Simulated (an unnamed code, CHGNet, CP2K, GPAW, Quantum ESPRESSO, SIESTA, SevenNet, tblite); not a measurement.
# SIESTA runs on void in Rb2H4Pd (98 atoms), part 2 of 2

Wanted: SIESTA inputs and outputs for void in Rb2H4Pd (98 atoms), checked against a plane-wave reference.

Program: SIESTA 5.4.2; the method stands at each step. Banners, paths, timers and routine set-up lines are dropped from the logs unmarked, and long logs keep their key lines alone; longer cuts are marked. The potentials were converted by us to PSML.

So far. Step 4 (PBE, TZP, shift 0.01 Ry, mesh 300 Ry): Against the first run (9.4 %), the force difference from the reference is 9.3 %, with 966 basis functions against 798. Step 4 (PBE, TZP, shift 0.01 Ry, mesh 300 Ry): The run ends at a pressure of 0.18 GPa, with forces up to 2.1 eV/Å.

In doubt: a PseudoDojo file used here is known to give poor structures and forces (steps 2, 3, 4, 5), which bears on pressures, cells, forces and phonons.

### 5. PBE, DZP, shift 0.005 Ry, mesh 300 Ry

Method: Kohn-Sham DFT, PBE, PseudoDojo 0.4.1 norm-conserving pseudopotentials (converted to PSML), numerical atomic orbitals (DZP), diagonalisation.

The input, input.fdf:

```
SystemLabel cell
NumberOfAtoms 98
NumberOfSpecies 3
%block ChemicalSpeciesLabel
  1 37 Rb
  2 1 H
  3 46 Pd
%endblock ChemicalSpeciesLabel
LatticeConstant 1.0 Ang
%block LatticeVectors
  11.65400 0.00000 0.00000
  0.00000 11.65400 0.00000
  0.00000 0.00000 16.99000
%endblock LatticeVectors
PAO.BasisSize DZP
PAO.EnergyShift 0.005 Ry
XC.Functional GGA
XC.Authors PBE
MeshCutoff 300 Ry
%block kgrid_Monkhorst_Pack
  1 0 0 0.0
  0 1 0 0.0
  0 0 1 0.0
%endblock kgrid_Monkhorst_Pack
SolutionMethod diagon
OccupationFunction FD
ElectronicTemperature 580 K
SCF.Mixer.Method Pulay
SCF.Mixer.Weight 0.05
SCF.Mixer.History 8
SCF.Mix Hamiltonian
MaxSCFIterations 300
SCF.DM.Tolerance 1e-04
SCF.H.Tolerance 1.0e-3 eV
WriteForces T
Write.HirshfeldPop T
Write.VoronoiPop T
Write.DM F
Write.H F
XML.Write F
AtomicCoordinatesFormat Fractional
%block AtomicCoordinatesAndAtomicSpecies
[... 98 atom lines left out: the same atoms as in the first run ...]
%endblock AtomicCoordinatesAndAtomicSpecies
```

Run with:

```
$ OMP_NUM_THREADS=1 mpirun -np 2 siesta < input.fdf > output.txt
```

Log:

```text
Version         : 5.4.2
reinit: System Name:
reinit: System Label: cell
initatom: Reading input for the pseudopotentials and atomic orbitals ----------
Species number:   1 Atomic number:   37 Label: Rb
Species number:   2 Atomic number:    1 Label: H
Species number:   3 Atomic number:   46 Label: Pd
Ground state valence configuration (from tables):   5s01  5p00  4d00  4f00
Ground state valence configuration (from tables):   1s01  2p00  3d00  4f00
Ground state valence configuration (from tables):   5s01  5p00  4d09  4f00
---- Processing specs for species: Rb
GGA--PBE XC_GGA_X_PBE--XC_GGA_C_PBE pb
Semicore shell(s) with  8 electrons included in the valence for Rb
---- Processing specs for species: H
GGA--PBE XC_GGA_X_PBE--XC_GGA_C_PBE pb
---- Processing specs for species: Pd
[... lines left out ...]
Total number of electrons:   560.000000
[... lines left out ...]
stepf: Fermi-Dirac step function
        iscf     Eharris(eV)        E_KS(eV)     FreeEng(eV)     dDmax    Ef(eV) dHmax(eV)
[... lines left out ...]
SCF Convergence by DM+H criterion
[... lines left out ...]
SCF cycle converged after 66 iterations
[... lines left out ...]
   Max    1.831365
[... lines left out ...]
   Max    1.831365    constrained
Stress tensor Voigt[x,y,z,yz,xz,xy] (kbar):       -9.05      -10.71       -1.26        0.36       -0.50        1.20
[... lines left out ...]
siesta: Etot    =    -73123.128691
siesta: FreeEng =    -73123.238407
siesta: Final energy (eV):
siesta:  Band Struct. =  -13419.518532
siesta:       Kinetic =   23521.383886
siesta:       Hartree =   32177.290010
siesta:         Exch. =  -13066.505874
siesta:         Corr. =    -880.817138
siesta:   Exch.-corr. =  -13947.323012
siesta:  Ion-electron =  -89984.739062
siesta:       Ion-ion =  -24889.740512
siesta:         Total =  -73123.128691
siesta:         Fermi =      -4.947171
siesta: Stress tensor (static) (eV/Ang**3):
siesta:    -0.005648    0.000748   -0.000315
siesta:     0.000748   -0.006685    0.000222
siesta:    -0.000315    0.000222   -0.000786
siesta: Cell volume =       2307.509015 Ang**3
siesta: Pressure (static):
siesta:                Solid            Molecule  Units
siesta:           0.00004763         -0.00001471  Ry/Bohr**3
siesta:           0.00437305         -0.00135073  eV/Ang**3
siesta:           7.00639736         -2.16411399  kBar
    Orbital volume contribution        =         115.476193 eV
    (Free)E + p_basis*V_orbitals       =      -73007.762215 eV
    (Free)Eharris+ p_basis*V_orbitals  =      -73007.762215 eV
Hirshfeld Atomic Populations:
Atom #   charge [q] valence [e]  Species
     1     0.377343    8.622657  Rb
     2     0.358063    8.641937  Rb
     3     0.374327    8.625673  Rb
[...]
5    -0.148339    1.148339  H
     6    -0.148831    1.148831  H
     7    -0.154647    1.154647  H
[...]
13    -0.143500   18.143500  Pd
    14    -0.145951   18.145951  Pd
[...]
26    -0.145363   18.145363  Pd
[...]
--------------------
 Total    -0.000015
Voronoi Atomic Populations:
Atom #   charge [q] valence [e]  Species
[...]
90     0.128156   17.871844  Pd
    91     0.274690    8.725310  Rb
    92     0.276228    8.723772  Rb
[...]
96    -0.054809    1.054809  H
    97    -0.164077    1.164077  H
    98     0.113519   17.886481  Pd
--------------------
 Total    -0.000015
```

Against the reference:

```yaml
r_m_s_force_component: 0.3645 eV/Å
r_m_s_difference_of_force_components: 45.54 meV/Å
longest_difference_of_force_vectors: 149.6 meV/Å
force_difference_over_r_m_s_force: 12.63 %
slope_of_forces_against_the_reference_s: 1.003
correlation_of_force_components: 0.9922
pressure: 0.7006 GPa
pressure_difference: 0.6999 GPa
```

Against the first run (9.4 %), the force difference from the reference is 13 %.

### 6. Side by side

Differences are against the plane-wave reference, forces as r.m.s. over components; share is that over the reference's r.m.s. force, slope the least-squares factor from reference forces to these. Total energies of different programs have different zeros and aren't compared.

| run | Δ force, r.m.s. (meV/Å) | share (%) | slope | Δ pressure (GPa) | cores |
| --- | --- | --- | --- | --- | --- |
| reference | - | - | - | - | 4 |
| SIESTA PBE, DZP, shift 0.01 Ry, mesh 300 Ry | 33.8 | 9.37 | 1.060 | 0.304 | 2 |
| SIESTA PBEsol, DZP, shift 0.01 Ry, mesh 300 Ry | 60.7 | 16.8 | 1.113 | -0.755 | 2 |
| SIESTA PBE, TZP, shift 0.01 Ry, mesh 300 Ry | 33.6 | 9.33 | 1.061 | 0.176 | 2 |
| SIESTA PBE, DZP, shift 0.005 Ry, mesh 300 Ry | 45.5 | 12.6 | 1.003 | 0.700 | 2 |

Mean charges by element (e), by run and scheme:

```csv
run,scheme,Rb,H,Pd
"SIESTA PBE, DZP, shift 0.01 Ry, mesh 300 Ry",Hirshfeld,+0.36,-0.16,-0.06
"SIESTA PBEsol, DZP, shift 0.01 Ry, mesh 300 Ry",Hirshfeld,+0.35,-0.16,-0.07
"SIESTA PBE, TZP, shift 0.01 Ry, mesh 300 Ry",Hirshfeld,+0.36,-0.16,-0.06
"SIESTA PBE, DZP, shift 0.005 Ry, mesh 300 Ry",Hirshfeld,+0.38,-0.16,-0.14
```

### 7. Summary of results

- nearest in forces: SIESTA PBE, TZP, shift 0.01 Ry, mesh 300 Ry, 9.3 %

**Reading.** The PBE runs in local orbitals differ by 9.3 % (SIESTA PBE, TZP, shift 0.01 Ry, mesh 300 Ry) to 13 % (SIESTA PBE, DZP, shift 0.005 Ry, mesh 300 Ry); basis, grid and potentials can all enter. Rows with another functional or a dispersion term differ by 17 % (SIESTA PBEsol, DZP, shift 0.01 Ry, mesh 300 Ry), which mixes the change of model with differences of basis and potentials. SIESTA PBE, TZP, shift 0.01 Ry, mesh 300 Ry needed 97 SCF steps. Charges hang on program or settings: among these rows the mean for Pd runs from -0.14 to -0.06 e. The reference's pressure holds the uncorrected Pulay stress of its 45 Ry basis, so small pressure differences, and their order, may be the reference's own error. A potential file of the SIESTA runs is in doubt, which bears on their forces and pressure. The runs have no spin polarisation, so any moments at edges, vacancies or dangling bonds can't form. The electronic-structure runs sample only Γ, in a cell whose shortest periodic width is 12 Å, which is coarse for a cell with partly filled levels.

[Also dropped from logs without a mark: logging warnings of Python, and SIESTA's first energy breakdown and zero terms.]

[Logs are printed without paths, hosts, clocks, repeated set-up lines and the standing remarks that a program may print on its own settings, such as how far it seeks lower states.]

[Hosts, paths, dates, database ids (printed as entryN), source tags and the programs' standing remarks are cut or masked in the printed files.]

[This study's Quantum ESPRESSO runs used version 7.5.]
